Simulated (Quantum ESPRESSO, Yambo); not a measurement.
GaAs (F-43m), treated twice.

It takes space group F-43m (No. 216, cubic). The conventional cell has a = 5.654 Å, b = 5.654 Å, c = 5.654 Å, α = 90.00°, β = 90.00°, γ = 90.00°. Nearest to Ga lie 4 As at 2.45 Å. Nearest to As lie 4 Ga at 2.45 Å. Farther neighbours are not listed.

```
Ga As
1.0
     0.00000    2.82685    2.82685
     2.82685    0.00000    2.82685
     2.82685    2.82685    0.00000
Ga As
1 1
Cartesian
  0.0000 0.0000 0.0000
  1.4134 1.4134 1.4134
```

The cell and positions come from the Crystallography Open Database and are kept as given unless a step says otherwise.

The first (Yambo, G0W0 on PBE, norm-conserving files, 4×4×4 mesh, 239 bands, screening to 231.3 eV, Godby-Needs plasmon pole) moved the gap on the mesh from 0.52 eV to 1.13 eV.

What gap does the second give (Yambo, one-shot COHSEX on PBE, norm-conserving files, 4×4×4 mesh, 239 bands, screening to 231.3 eV, static)?

1.36 eV, that is +0.23 eV from the first. The static limit lacks the factor Z and usually overshoots.

In the one-shot COHSEX run levels were corrected at 1 k point alone, so a gap called «on the mesh» is the least over those, and an edge elsewhere would be missed.

The 4×4×4 mesh is coarse for this cell, which bears on the long-range parts of exchange and screening.

Wall times in the study that this comes from, which may hold more runs than are used here (PBE, GaAs, 2 atoms, cutoff 104 Ry), all on 8 MPI ranks of Arm Neoverse V2, shared host:

| program | run | k-mesh | bands | wall time |
| --- | --- | --- | --- | --- |
| Quantum ESPRESSO's pw.x | SCF | 6×6×6 | – | 6.5 s |
| Quantum ESPRESSO's pw.x | states at fixed density | 4×4×4 | 555 | 69 s |

Each time is that of one step. Some steps read the files of earlier runs, which need not all be listed here.

[Paths, hosts, dates, memory and timing lines, banners, echoed tables and standing remarks are left out of the program output.]

[Logs are printed without paths, hosts, clocks, repeated set-up lines and the standing remarks that a program may print on its own settings, such as how far it seeks lower states.]

[Runs of the session that timed out or met a known fault of the program may be left out.]

[Hosts, paths, dates, database ids (printed as entryN), source tags and the programs' standing remarks are cut or masked in the printed files.]

[This study's Quantum ESPRESSO runs used version 7.5.]
